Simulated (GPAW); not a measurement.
# ZrSe2: what the settings do to the optical spectrum, part 2 of 2

Aim: to see which settings the spectrum of ZrSe2 depends on, and what each costs. The cell comes from an older database entry, whose edges can differ from later determinations, mostly by under a per cent.

GPAW 26.7.0; DFT, PBE, plane-wave PAW (GPAW data sets), scalar-relativistic, RPA, optical limit.

So far, electronic dielectric constant ε∞, mean over x, y and z (by symmetry where fewer were run): step 3 (dielectric function, RPA) 12.6.

The database entry behind the starting cell differs from later determinations by our own check (c about 0.8 % long), so it need not match the best structure at ambient conditions.

## (7) Scissors of 1.6 eV

df.py

```python
from gpaw.response.df import DielectricFunction

df = DielectricFunction('full.gpw', frequencies={'type': 'nonlinear', 'domega0': 0.03, 'omega2': 8},
                        ecut=50,
                        eta=0.15,
                        nbands=68,
                        eshift=1.6,
                        txt='df.txt')
for direction in ['x', 'z']:
    df.get_dielectric_function(xc='RPA', direction=direction, filename=f'df_{direction}.csv')
```

Launch:

```
> OMP_NUM_THREADS=1 python df.py
```

Numbers of over 12 decimals in the logs are rounded to 6 here.

The program printed:

```text
Using integrator: PointIntegrator
NonLinearFrequencyDescriptor(from 0.000 to 90.926 eV, 532 points)
Nonperiodic BCs:  [False False False]
Using integrator: PointIntegrator
NonLinearFrequencyDescriptor(from 0.000 to 90.926 eV, 532 points)
Nonperiodic BCs:  [False False False]

Calculating chi0 body with:
    Ground state adapter containing:
    Number of spins: 1
    Number of kpoints: 405
    Number of irreducible kpoints: 50
    Number of completely occupied states: 12
    Number of partially occupied states: 12

    Linear response parametrization:
    q_c: [0.0, 0.0, 0.0]
[...]
Calculating chi0 optical extensions with:
    Ground state adapter containing:
    Number of spins: 1
    Number of kpoints: 405
    Number of irreducible kpoints: 50
    Number of completely occupied states: 12
    Number of partially occupied states: 12

    Linear response parametrization:
    Number of frequency points: 532
    Planewave cutoff: 50.0
    Number of bands: 68
    Number of planewaves: 67
    Broadening (eta): 0.15
Integrating chi0 head and wings.

Symmetries of q_c:
    Direct symmetries (Uq -> q): 12
    Indirect symmetries (TUq -> q): 0
In total 12 allowed symmetries.

50 groups of equivalent kpoints. 87.654321% reduction.

Integral kind: spectral function wings
```

Wall time 18 s (1 thread of Arm Neoverse V1, shared host); peak memory 0.35 GiB.

This step gave:

- electronic dielectric constant ε∞, mean over x, y and z (by symmetry where fewer were run): 8.346
- main peak of Im epsilon, first axis: 3.375 eV

The runs together, line E ∥ x. Table of Im ε, E ∥ x by photon energy; read off at these points:

```
photon energy (eV)  base run  scissors of 1.6 eV
              0.00         0                   0
              0.50     0.706              0.0826
              1.00      4.55               0.189
              1.50      13.9               0.368
              1.77      22.4               0.540
              2.00      20.5               0.790
              2.50      6.84                2.99
              3.00      6.57                10.6
              3.38      4.85                22.7
              3.50      5.82                22.3
              4.00      7.29                7.07
              4.50      8.78                7.19
              5.00      9.18                5.09
              5.17      10.3                6.22
              5.50      8.29                7.13
              6.00      6.94                8.89
              6.50      4.94                8.79
              6.76      4.39                10.3
              7.00      3.84                8.81
              7.50      3.40                7.46
              8.00      3.20                5.52
              8.50      3.58                4.14
              9.00      3.19                3.46
              9.50      2.66                3.23
             10.00      2.19                3.39
             10.50      1.55                3.26
             11.00      1.51                2.75
             11.50      1.61                2.41
             12.00      1.69                1.67
             12.50      1.82                1.48
             13.00      1.45                1.62
             13.50      1.28                1.70
```

ε∞ goes from 12.6 to 8.35, at about the same cost with the bands' step included (this step alone took 18 s, against 18 s).

The most distinct maxima of the Im ε, E ∥ x (base run) lie at 1.77 and 5.17 eV, the highest at 1.77 eV. 

## (8) Scissors of 2 eV

Changes to df.py since step 7:

```diff
@@ -6,3 +6,3 @@
                         nbands=68,
-                        eshift=1.6,
+                        eshift=2.0,
                         txt='df.txt')
```

Launch:

```
> OMP_NUM_THREADS=1 python df.py
```

The program printed:

```text
Using integrator: PointIntegrator
NonLinearFrequencyDescriptor(from 0.000 to 90.926 eV, 532 points)
Nonperiodic BCs:  [False False False]
Using integrator: PointIntegrator
NonLinearFrequencyDescriptor(from 0.000 to 90.926 eV, 532 points)
Nonperiodic BCs:  [False False False]

Calculating chi0 body with:
    Ground state adapter containing:
    Number of spins: 1
    Number of kpoints: 405
    Number of irreducible kpoints: 50
    Number of completely occupied states: 12
    Number of partially occupied states: 12

    Linear response parametrization:
    q_c: [0.0, 0.0, 0.0]
[...]
Calculating chi0 optical extensions with:
    Ground state adapter containing:
    Number of spins: 1
    Number of kpoints: 405
    Number of irreducible kpoints: 50
    Number of completely occupied states: 12
    Number of partially occupied states: 12

    Linear response parametrization:
    Number of frequency points: 532
    Planewave cutoff: 50.0
    Number of bands: 68
    Number of planewaves: 67
    Broadening (eta): 0.15
Integrating chi0 head and wings.

Symmetries of q_c:
    Direct symmetries (Uq -> q): 12
    Indirect symmetries (TUq -> q): 0
In total 12 allowed symmetries.

50 groups of equivalent kpoints. 87.654321% reduction.

Integral kind: spectral function wings
```

Wall time 18 s (1 thread); peak memory 0.35 GiB.

Read-outs, printed or worked out from the files:

* electronic dielectric constant ε∞, mean over x, y and z (by symmetry where fewer were run): 7.790
* main peak of Im epsilon, first axis: 3.775 eV

The runs together, line E ∥ x. The Im ε, E ∥ x by photon energy; read off at these points:

```
photon energy (eV)  base run  scissors of 2 eV
             0.000         0                 0
             0.250     0.295            0.0291
             0.500     0.706            0.0596
             0.750      1.54            0.0932
             1.000      4.55             0.132
             1.250      9.20             0.179
             1.500      13.9             0.240
             1.750      22.4             0.321
             2.000      20.5             0.440
             2.250      8.81             0.628
             2.500      6.84             0.971
             2.750      6.71              1.77
             3.000      6.57              4.79
             3.250      4.47              9.41
             3.500      5.82              14.2
             3.750      6.34              22.7
             4.000      7.29              20.8
             4.250      7.62              9.05
             4.500      8.78              7.04
             4.750      8.19              6.90
             5.000      9.18              6.75
             5.173      10.3              4.91
             5.250      10.0              4.59
             5.500      8.29              5.90
             5.750      7.77              6.44
             6.000      6.94              7.37
             6.250      5.88              7.72
             6.500      4.94              8.87
             6.750      4.40              8.29
             7.000      3.84              9.26
             7.210      3.43              10.4
             7.250      3.44              10.1
             7.500      3.40              8.37
             7.750      3.28              7.84
             8.000      3.20              6.99
             8.250      3.18              5.94
             8.500      3.58              4.97
             8.750      3.52              4.42
             9.000      3.19              3.87
             9.250      3.01              3.46
             9.500      2.66              3.42
             9.750      2.63              3.29
            10.000      2.19              3.23
            10.250      1.79              3.21
            10.500      1.55              3.60
            10.750      1.41              3.56
            11.000      1.51              3.22
            11.250      1.56              3.04
            11.500      1.61              2.69
            11.750      1.67              2.64
            12.000      1.69              2.22
            12.250      1.76              1.82
            12.500      1.82              1.58
            12.750      1.75              1.44
            13.000      1.45              1.54
            13.250      1.34              1.59
            13.500      1.28              1.64
            13.750      1.36              1.70
```

ε∞ goes from 12.6 to 7.79, at about the same cost with the bands' step included (this step alone took 18 s, against 18 s).

The most distinct maxima of the Im ε, E ∥ x (base run) lie at 1.77 and 5.17 eV, the highest at 1.77 eV. 

## (9) Runs side by side

Times include the step that made the bands; memory is that of the last step alone.

Times are for 1 thread of Arm Neoverse V1, shared host. Results by setting:

```
no.                       run  electronic dielectric constant ε∞, mean over x, y and z (by symmetry where fewer were run)     time  memory (GiB)
  1  dielectric function, RPA                                                                                       12.56  3.6 min          0.35
  2        scissors of 0.4 eV                                                                                       11.00  3.6 min          0.35
  3        scissors of 0.8 eV                                                                                       9.874  3.6 min          0.35
  4        scissors of 1.2 eV                                                                                       9.020  3.6 min          0.35
  5        scissors of 1.6 eV                                                                                       8.346  3.6 min          0.35
  6          scissors of 2 eV                                                                                       7.790  3.6 min          0.35
```

## (10) What came out

```
electronic dielectric constant ε∞, mean over x, y and z (by symmetry where fewer were run) (RPA) : 12.6
```

**Reading.** ε∞ moves most in “scissors of 2 eV” (-38 %), “scissors of 1.6 eV” (-34 %) and “scissors of 1.2 eV” (-28 %). On the mesh the gap is 0.41 eV and the least direct gap 1.05 eV, so on this mesh the band edges lie at different points. Across the runs of step 9 the electronic dielectric constant ε∞, mean over x, y and z (by symmetry where fewer were run) runs from 7.79 (scissors of 2 eV) to 12.6 (dielectric function, RPA). Excitons and phonon-assisted transitions are missing; PBE gaps are as a rule too small, which pulls the onset down and ε∞ up. In this version of GPAW the matrix elements of the optical limit are incomplete, which can lower ε − 1 by up to a tenth where first-row anions or d states rule, and shift it by more in d metals. In the base run the sum runs over mesh points 0.21 Å⁻¹ apart with no interpolation, so peaks are partly noise of the mesh; over so small a direct gap single mesh points weigh heavily, so ε∞, n and their changes from run to run can be far off.

[Machine, clock and banner lines and Python warnings are left out of the logs.]

[Logs are printed without paths, hosts, clocks, repeated set-up lines and the standing remarks that a program may print on its own settings, such as how far it seeks lower states.]

[Hosts, paths, dates, database ids (printed as entryN), source tags and the programs' standing remarks are cut or masked in the printed files.]
